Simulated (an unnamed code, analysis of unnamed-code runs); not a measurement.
**BeH2 (Ibam): V_H (site 1), q = 0**

How does the lattice of BeH2 (Ibam) respond to V_H (site 1) at charge 0, and which states lie at the filling edge? The model is a cell of 216 host atoms with 1 H taken out.

Program: the unnamed code. Level of theory: plane-wave PAW DFT, PBEsol; relaxation and single points of a defect supercell. Results are calculated unless marked as measured.

## 1. The starting structure

The cell holds 215 atoms: 72 Be and 143 H. Cell: a = 11.980 Å, b = 12.225 Å, c = 12.225 Å, α = 76.1°, β = 70.9°, γ = 70.9°. It derives from BeH2 (space group Ibam). Nearest the centre at fractional (0.610, 0.532, 0.378): Be75 at 1.43 Å, Be109 at 1.44 Å, H116 at 2.13 Å, H100 at 2.32 Å, H156 at 2.33 Å, H84 at 2.38 Å, H125 at 2.41 Å, H123 at 2.48 Å.

Known beforehand: the electronic dielectric constant, (3.63, 3.74, 3.59), and the static one, (4.37, 5.16, 5.26), from a response run on this crystal (DFPT, PBEsol) at that run's own cell.

The cell's shortest repeat is 12.0 Å.

Spin is on, and the cell's moment is fixed at 1 μB.

## 2. Geometry, PBEsol

Each atom starts 0.03 Å or so off its site in a random direction. Forces are taken at the zone centre alone. The electron count is odd, so at least one spin is unpaired; this run locks the moment at 1 μB.

q0_M1.relax_smeared/input.yaml reads:

```yaml
crystal:
  lattice:
    - [3.99332615, 0.0, 0.0]
    - [1.99666308, -4.37867977, 3.76888608]
    - [1.99666308, -4.37867977, -3.76888608]
  atoms:
    - { symbol: Be, position: [0.5, 0.25, 0.75] }
    - { symbol: Be, position: [0.5, 0.75, 0.25] }
    - { symbol: Be, position: [0.78681877, 0.8319065, 0.8319065] }
    - { symbol: Be, position: [0.54936823, 0.3319065, 0.3319065] }
    - { symbol: Be, position: [0.45063177, 0.6680935, 0.6680935] }
    - { symbol: Be, position: [0.21318123, 0.1680935, 0.1680935] }
    - { symbol: H, position: [0.65108562, 0.74354603, 0.43555533] }
    - { symbol: H, position: [0.65108562, 0.43555533, 0.74354603] }
    - { symbol: H, position: [0.16981302, 0.93555533, 0.24354603] }
    - { symbol: H, position: [0.83018698, 0.75645397, 0.06444467] }
    - { symbol: H, position: [0.92138069, 0.31972914, 0.31972914] }
    - { symbol: H, position: [0.43916103, 0.81972914, 0.81972914] }
    - { symbol: H, position: [0.07861931, 0.68027086, 0.68027086] }
    - { symbol: H, position: [0.56083897, 0.18027086, 0.18027086] }
    - { symbol: H, position: [0.16981302, 0.24354603, 0.93555533] }
    - { symbol: H, position: [0.83018698, 0.06444467, 0.75645397] }
    - { symbol: H, position: [0.34891438, 0.56444467, 0.25645397] }
    - { symbol: H, position: [0.34891438, 0.25645397, 0.56444467] }
  supercell: [3, 2, 2]
  defects: [{ vacancy: 123 }]
basis:
  ecutwfc: 420
  xc_grid: 2
hamiltonian:
  xc: pbesol
kpoints:
  mp_grid: { grid: [1, 1, 1] }
magnetization:
  spin_polarized: true
  initial_magnetization: 1
  spin_locking: { lock_magnetization: hard }
scf:
  occupations: { method: fermi_dirac, width: 0.01 }
  max_iter: 100
output:
  forces: true
  charged_corrections: { epsilon: [3.63, 3.74, 3.59], static_epsilon: [4.37, 5.16, 5.26] }
relax:
  f_tol: 0.01
  max_steps: 80
  random_displacement: { amplitude: 0.03, seed: 8 }
checkpoint:
  write: "../q0_M1.relax_smeared.run"
  compress: false
  write_wavefunctions: true
  write_every: 100000
```

The run is started by

```sh
dft run input.yaml --threads 4 --pin off --max-ram 7536MiB --backend cpu --events-out ev --progress --plain --runs-dir out
```

Numbers of over 12 decimals in the logs are rounded to 6 here.

What it wrote:

```text
[... repeated set-up lines and file paths are left out, and long positions are rounded to six places ...]
Engine: dft, x86_64-unknown-linux-gnu
Pseudopotentials: kind: paw
Pseudopotential: Be, paw, valence charge 2, recommended cutoff 420 eV (normal), Be.paw
Pseudopotential: H, paw, valence charge 1, recommended cutoff 420 eV (normal), H.paw
Functional definition: PBEsol
  exchange = pbesol_x
  correlation = pbesol_c
Crystal: 215 atoms, lattice volume = 1581.620 Å³
Basis set: ecut = 420 eV, 30935 PW (Γ), exchange–correlation on 162×180×180 points (8 copies of the dense FFT grid, shifted against one another)
Bands: 359, of which v1, the nominal top of the filled ones, is band 144 counted from 1 (143 counted from 0)
Symmetry: 1 space group operations
k-points: 1
Non-local potential: Be, projectors of the file, l = 0: 2, l = 1: 2, l = 2: 1
Non-local potential: H, projectors of the file, l = 0: 2, l = 1: 1
PAW form: soft (Blöchl's): semilocal exchange-correlation on the pseudo side does not see the compensation charge
PAW frozen core: Be, regenerated for the run's functional, and the local potential with it (the file was generated under x = pbe(κ = 0.804, μ = 0.219515), c = pbe(β = 0.066725))
PAW one-centre angular grid: Be, 110 points (default); XC on 64 Gauss nodes
PAW one-centre angular grid: H, 110 points (default); XC on 64 Gauss nodes
Initial density: superposition of atomic densities (chi_scale 0.1, normalization cell, long waves kept (reshape's long-wave potential 0.02 eV rms))
Starting moments: Σ|m| = 1 μB on 215 of 215 sites
Initial wavefunctions: pseudopotential atomic-orbital guess
Functional: x = pbesol(κ = 0.804, μ = 0.123457), c = pbesol(β = 0.046)
SCF iter   1: F=—  HF=-8782.303445 eV  |F-HF|=—  |Δ(HF+E_count)|=         —  Δρ=4.34e-2 (↑4.29e-2 ↓4.34e-2)  dr2=1.01e2  dr2_m=9.14e-2  M=1.000 μB ∫|m|=1.032 μB  β_m=0.30  ethr=3.10e-3  ⟨swp⟩=6.0  Hψ=3816  notcnv=0  defer=198
preconditioner: auto → Resta (q_TF=auto, 2.053 Å⁻¹)  ε∞=2.6  [insulator: Δε(μ)=1.557 eV  Ē_g=12.379 eV  σ=0.010 eV  W_gap=1.00  n_scr=228 (ndim 8)  ℏωp=15.8 eV  f_vac=0.000  D(μ)=0.00/eV (n_scr^D=0)  ε∞_Penn≈2.6]
spin=Collinear: Resta preconditioning applied to the charge; magnetization (m = ρ↑ − ρ↓) channel mixes plain (no charge-response kernel on spin).
SCF iter   2: F=—  HF=-8764.610820 eV  |F-HF|=—  |Δ(HF+E_count)|=    1.77e1  Δρ=3.01e-2 (↑2.98e-2 ↓3.01e-2)  dr2=5.10e1  dr2_m=5.31e-2  M=1.000 μB ∫|m|=1.027 μB  β_m=0.65  ethr=3.10e-3  ⟨swp⟩=3.0  Hψ=1083  notcnv=0  defer=398
SCF iter   3: F=—  HF=-8747.204753 eV  |F-HF|=—  |Δ(HF+E_count)|=    1.74e1  Δρ=2.12e-3 (↑2.12e-3 ↓2.08e-3)  dr2=1.76e-1  dr2_m=4.00e-4  M=1.000 μB ∫|m|=1.065 μB  β_m=0.82  ethr=3.10e-3  ⟨swp⟩=2.0  Hψ=860  notcnv=0  defer=405
SCF iter   4: F=—  HF=-8747.336345 eV  |F-HF|=—  |Δ(HF+E_count)|=   1.32e-1  Δρ=4.44e-4 (↑4.44e-4 ↓4.40e-4)  dr2=1.53e-2  dr2_m=2.44e-5  M=1.000 μB ∫|m|=1.062 μB  β_m=0.91  ethr=6.12e-5  ⟨swp⟩=3.0  Hψ=1126  notcnv=0  defer=418
SCF iter   5: F=—  HF=-8747.352525 eV  |F-HF|=—  |Δ(HF+E_count)|=   1.62e-2  Δρ=7.71e-5 (↑7.68e-5 ↓7.71e-5)  dr2=5.67e-4  dr2_m=6.56e-7  M=1.000 μB ∫|m|=1.063 μB  β_m=0.88  ethr=5.34e-6  ⟨swp⟩=3.0  Hψ=602  notcnv=0  defer=418
SCF iter   6: F=—  HF=-8747.352643 eV  |F-HF|=—  |Δ(HF+E_count)|=   1.18e-4  Δρ=2.04e-5 (↑2.04e-5 ↓2.03e-5)  dr2=2.47e-5  dr2_m=1.05e-7  M=1.000 μB ∫|m|=1.063 μB  β_m=0.94  ethr=1.98e-7  ⟨swp⟩=2.0  Hψ=786  notcnv=0  defer=418
SCF iter   7: F=-8747.352693 eV  HF=-8747.352693 eV  |F-HF|=2.41e-7  |Δ(HF+E_count)|=   5.02e-5  Δρ=3.17e-6 (↑3.07e-6 ↓3.17e-6)  dr2=9.01e-7  dr2_m=2.31e-9  M=1.000 μB ∫|m|=1.063 μB  ethr=8.71e-10  ⟨swp⟩=4.0  Hψ=1302  notcnv=0
SCF 1 converged in 7 iterations: F = -8747.352693 eV  dr2 = 9.01e-7
  greatest PAW one-centre occupation: 0.385 electrons in one spin orbital (limit 2), on the Be atom at site 108 (counted from 0), in its partial waves of l = 0
relax step   1: F+E_penalty+E_count = -8747.35269320 eV  Δ(F+E_penalty+E_count) = +0.000e0 eV  max|allowed force component| = 7.821e-1 eV/Å  Δτ_max = 0.0000 Å  (7 SCF iters, dr2 threshold 2.50e-6 eV, accepted)
[... the SCF cycles and remarks between the steps are left out from here to the last step ...]
relax step   2: F+E_penalty+E_count = -8748.15523583 eV  Δ(F+E_penalty+E_count) = -8.025e-1 eV  max|allowed force component| = 3.231e-1 eV/Å  Δτ_max = 0.0737 Å  (5 SCF iters, dr2 threshold 3.82e-5 eV, accepted)
relax step   3: F+E_penalty+E_count = -8748.33666649 eV  Δ(F+E_penalty+E_count) = -1.814e-1 eV  max|allowed force component| = 3.954e-2 eV/Å  Δτ_max = 0.1208 Å  (6 SCF iters, dr2 threshold 6.52e-6 eV, accepted)
relax step   4: F+E_penalty+E_count = -8748.33305923 eV  Δ(F+E_penalty+E_count) = +3.607e-3 eV  max|allowed force component| = 1.986e-1 eV/Å  Δτ_max = 0.0864 Å  (6 SCF iters, rejected (line search))
relax step   5: F+E_penalty+E_count = -8748.33938394 eV  Δ(F+E_penalty+E_count) = -2.717e-3 eV  max|allowed force component| = 1.252e-2 eV/Å  Δτ_max = 0.0422 Å  (6 SCF iters, accepted)
SCF iter   1: F=—  HF=-8748.340517 eV  |F-HF|=—  |Δ(HF+E_count)|=         —  Δρ=2.48e-4 (↑2.42e-4 ↓2.48e-4)  dr2=2.31e-3  dr2_m=6.02e-6  M=1.000 μB ∫|m|=1.069 μB  β_m=0.30  ethr=6.49e-6  ⟨swp⟩=5.5  Hψ=2008  notcnv=0  defer=376
SCF iter   2: F=—  HF=-8748.340226 eV  |F-HF|=—  |Δ(HF+E_count)|=   2.92e-4  Δρ=1.77e-4 (↑1.72e-4 ↓1.77e-4)  dr2=1.17e-3  dr2_m=3.66e-6  M=1.000 μB ∫|m|=1.069 μB  β_m=0.65  ethr=8.03e-7  ⟨swp⟩=1.0  Hψ=826  notcnv=0  defer=375
SCF iter   3: F=—  HF=-8748.339920 eV  |F-HF|=—  |Δ(HF+E_count)|=   3.06e-4  Δρ=5.84e-6 (↑5.84e-6 ↓4.74e-6)  dr2=1.56e-6  dr2_m=8.61e-8  M=1.000 μB ∫|m|=1.069 μB  β_m=0.71  ethr=4.06e-7  ⟨swp⟩=2.0  Hψ=501  notcnv=0  defer=375
SCF iter   4: F=—  HF=-8748.339699 eV  |F-HF|=—  |Δ(HF+E_count)|=   2.21e-4  Δρ=2.10e-6 (↑2.10e-6 ↓1.71e-6)  dr2=1.75e-7  dr2_m=9.18e-9  M=1.000 μB ∫|m|=1.069 μB  β_m=0.86  ethr=3.48e-11  ⟨swp⟩=4.0  Hψ=1483  notcnv=0
SCF iter   5: F=-8748.339699 eV  HF=-8748.339699 eV  |F-HF|=1.54e-9  |Δ(HF+E_count)|=   1.16e-7  Δρ=2.98e-7 (↑2.40e-7 ↓2.98e-7)  dr2=5.53e-9  dr2_m=1.27e-10  M=1.000 μB ∫|m|=1.069 μB  ethr=3.48e-11  ⟨swp⟩=3.0  Hψ=1263  notcnv=0
SCF 6 converged in 5 iterations: F = -8748.339699 eV  dr2 = 5.53e-9
relax step   6: F+E_penalty+E_count = -8748.33969923 eV  Δ(F+E_penalty+E_count) = -3.153e-4 eV  max|allowed force component| = 3.667e-3 eV/Å  Δτ_max = 0.0177 Å  (5 SCF iters, accepted)
NSCF: frozen V_eff on 1 k-points
the band table was solved once a step of the walk had ended and its energy, with any forces and stress, was formed, with the checks that follow a solve (3146 applications of the Hamiltonian). They found nothing against the state; [...]
SCF converged after 5 iterations
Magnetization: 1.0000 μB (144.0000 up, 143.0000 down)
Absolute magnetization: 1.0691 μB (∫|ρ↑−ρ↓|, with the PAW one-centre terms)
Spin contamination: 0.0025 ħ² per cell (⟨S²⟩ above its minimum at these occupations)
Per-site moments (μB) at R_I (Å): [(0.000154618, 0.591639), (2.4695129925240827e-7, 0.591633), (-1.4220468187191979e-5, 0.591203), [... 212 left out ...]
Free energy (F): -8748.339699 eV
Harris-Foulkes:  -8748.339699 eV  (|F-HF|=1.54e-9)
Internal energy: -8748.339699 eV  (E = F + TS)
E sigma→0 (E₀):  -8748.339699 eV
Fermi energy:    2.021152 (↑ 2.598279, ↓ 0.890794) eV
--- Per-component energies (eV) ---
  E_band       = -999.383123
  E_kinetic    = 3395.415959
  E_local      = -3054.285367  (includes V_loc(G=0)·N_el)
  E_nonlocal   = 553.058632
  E_hartree    = 696.734111
  E_xc         = -2638.657931
  E_vxc        = -3094.392071  (∫ρ·V_xc dr)
  E_paw        = -4194.695788  (= ΣΔE_a)
  E_vpaw       = -192.462303  (= ΣTr[D̂ρ^β])
  E_aug_tail   = -0.186073  (compensation charges beyond the density's cutoff)
  E_ewald      = -3506.409498
  E_core_change = 0.686256  (= ΣΔE_core)
  E_smearing   = -0.000000  (= −TS)
  E_closure    = 0.000000  (closes the sum)
  Σ components = -8748.339699   (vs F -8748.339699, Δ=0.00e0)
--- Forces (eV/Å), atoms counted from 1 ---
  atom   1  Be     0.00055876    -0.00041508    -0.00035807
  atom   2  Be     0.00004288    -0.00006369    -0.00004012
  [... 72 atoms left out ...]
  atom  75  Be    -0.00029624    -0.00366703     0.00329660
  [... 8 atoms left out ...]
  atom  84  H     -0.00018928     0.00035630    -0.00085478
  [... 15 atoms left out ...]
  atom 100  H      0.00117331     0.00122783    -0.00012951
  [... 8 atoms left out ...]
  atom 109  Be    -0.00141204    -0.00029211     0.00223670
  [... 6 atoms left out ...]
  atom 116  H     -0.00150972     0.00089716    -0.00095367
  [... 6 atoms left out ...]
  atom 123  H     -0.00057571    -0.00061473     0.00056760
  [... 1 atom left out ...]
  atom 125  H      0.00090601    -0.00145948    -0.00112523
  [... 29 atoms left out ...]
  atom 155  H      0.00041506     0.00014794    -0.00014640
  atom 156  H      0.00097044     0.00317312    -0.00141617
  [... 40 atoms left out ...]
  atom 197  H     -0.00038710     0.00042578    -0.00007370
  [... 18 atoms left out ...]
  max |Σ_I F_I| component: 1.53e-5 eV/Å
--- Band table (eV) ---
  k-point 0 ↑: bands = ["-8.1283", "-7.2823", "-7.2798", "-7.2707", [... 351 left out ...] "12.5160", "12.5237", "12.5353", "12.5844"]
  k-point 0 ↓: bands = ["-8.1197", "-7.2779", "-7.2758", "-7.2666", [... 351 left out ...] "12.5302", "12.5449", "12.5576", "12.6164"]
--- Relaxed structure (6 steps of the walk, 5 accepted, 0 SCFs on fresh bases) ---
  F+E_penalty+E_count = -8748.33969923 eV   max|allowed force component| = 3.667e-3 eV/Å
  atoms:
    - { symbol: Be, position: [0.166967, 0.124536, 0.374589] }
    - { symbol: Be, position: [0.166695, 0.374655, 0.125020] }
    [... 72 atoms left out ...]
    - { symbol: Be, position: [0.590906, 0.418186, 0.417692] }
    [... 8 atoms left out ...]
    - { symbol: H, position: [0.476891, 0.412412, 0.408485] }
    [... 15 atoms left out ...]
    - { symbol: H, position: [0.611364, 0.375889, 0.531029] }
    [... 8 atoms left out ...]
    - { symbol: Be, position: [0.494257, 0.626527, 0.377676] }
    [... 6 atoms left out ...]
    - { symbol: H, position: [0.555143, 0.712849, 0.368426] }
    [... 6 atoms left out ...]
    - { symbol: H, position: [0.382079, 0.631577, 0.469010] }
    [... 1 atom left out ...]
    - { symbol: H, position: [0.452374, 0.621156, 0.282576] }
    [... 29 atoms left out ...]
    - { symbol: H, position: [0.812088, 0.415039, 0.407940] }
    - { symbol: H, position: [0.689945, 0.358438, 0.330728] }
    [... 40 atoms left out ...]
    - { symbol: H, position: [0.783144, 0.628351, 0.281991] }
    [... 18 atoms left out ...]
```

It took 97 s on 4 threads of Intel Xeon Platinum 8488C (Sapphire Rapids), shared host; peak memory 3.4 GiB; 6.1 min of CPU time.

Step by step:

```
step  energy less that of the first step (eV)  largest force component (eV/Å)
   1                                   0.0000                          0.7821
   2                                  -0.8025                          0.3231
   3                                  -0.9840                          0.0395
   4                                  -0.9804                          0.1986
   5                                  -0.9867                          0.0125
   6                                  -0.9870                          0.0037
```

Relaxation step 4 was tried and not accepted.

The atoms that moved most (Å, from the sites as typed, ahead of the random displacement, the mean shift of all atoms taken out):

```
 atom      dx      dy      dz  length
 H156   0.003  -0.077   0.208   0.222
 H123  -0.048  -0.096   0.063   0.125
 H151  -0.060  -0.064   0.019   0.090
 H125   0.008   0.059  -0.057   0.083
 H116   0.027   0.073  -0.013   0.079
Be148  -0.014  -0.040   0.053   0.068
Be109  -0.050  -0.036  -0.010   0.062
 H155   0.004  -0.028   0.052   0.059
```

The largest force component ends at 0.0037 eV/Å, within the tolerance of 0.01 eV/Å. The energy fell by 0.99 eV, counted from the randomly displaced start.

The atoms nearest to the centre after the run:

```
 atom  distance (Å)
 Be75         1.429
Be109         1.487
 H116         2.073
 H156         2.160
 H100         2.330
 H125         2.369
  H84         2.389
 H155         2.470
 H197         2.530
```

(Continued in part 2 of 2.)

[Logs are printed without paths, hosts, clocks, repeated set-up lines and the standing remarks that a program may print on its own settings, such as how far it seeks lower states.]

[Hosts, paths, dates, database ids (printed as entryN), source tags and the programs' standing remarks are cut or masked in the printed files.]

[A defect's name tells the site on which it was built; relaxed atoms can leave that site.]

[For some hosts the program warned that the k-mesh of the response run may be too coarse for force constants and the static dielectric constant; such warnings are not shown here.]
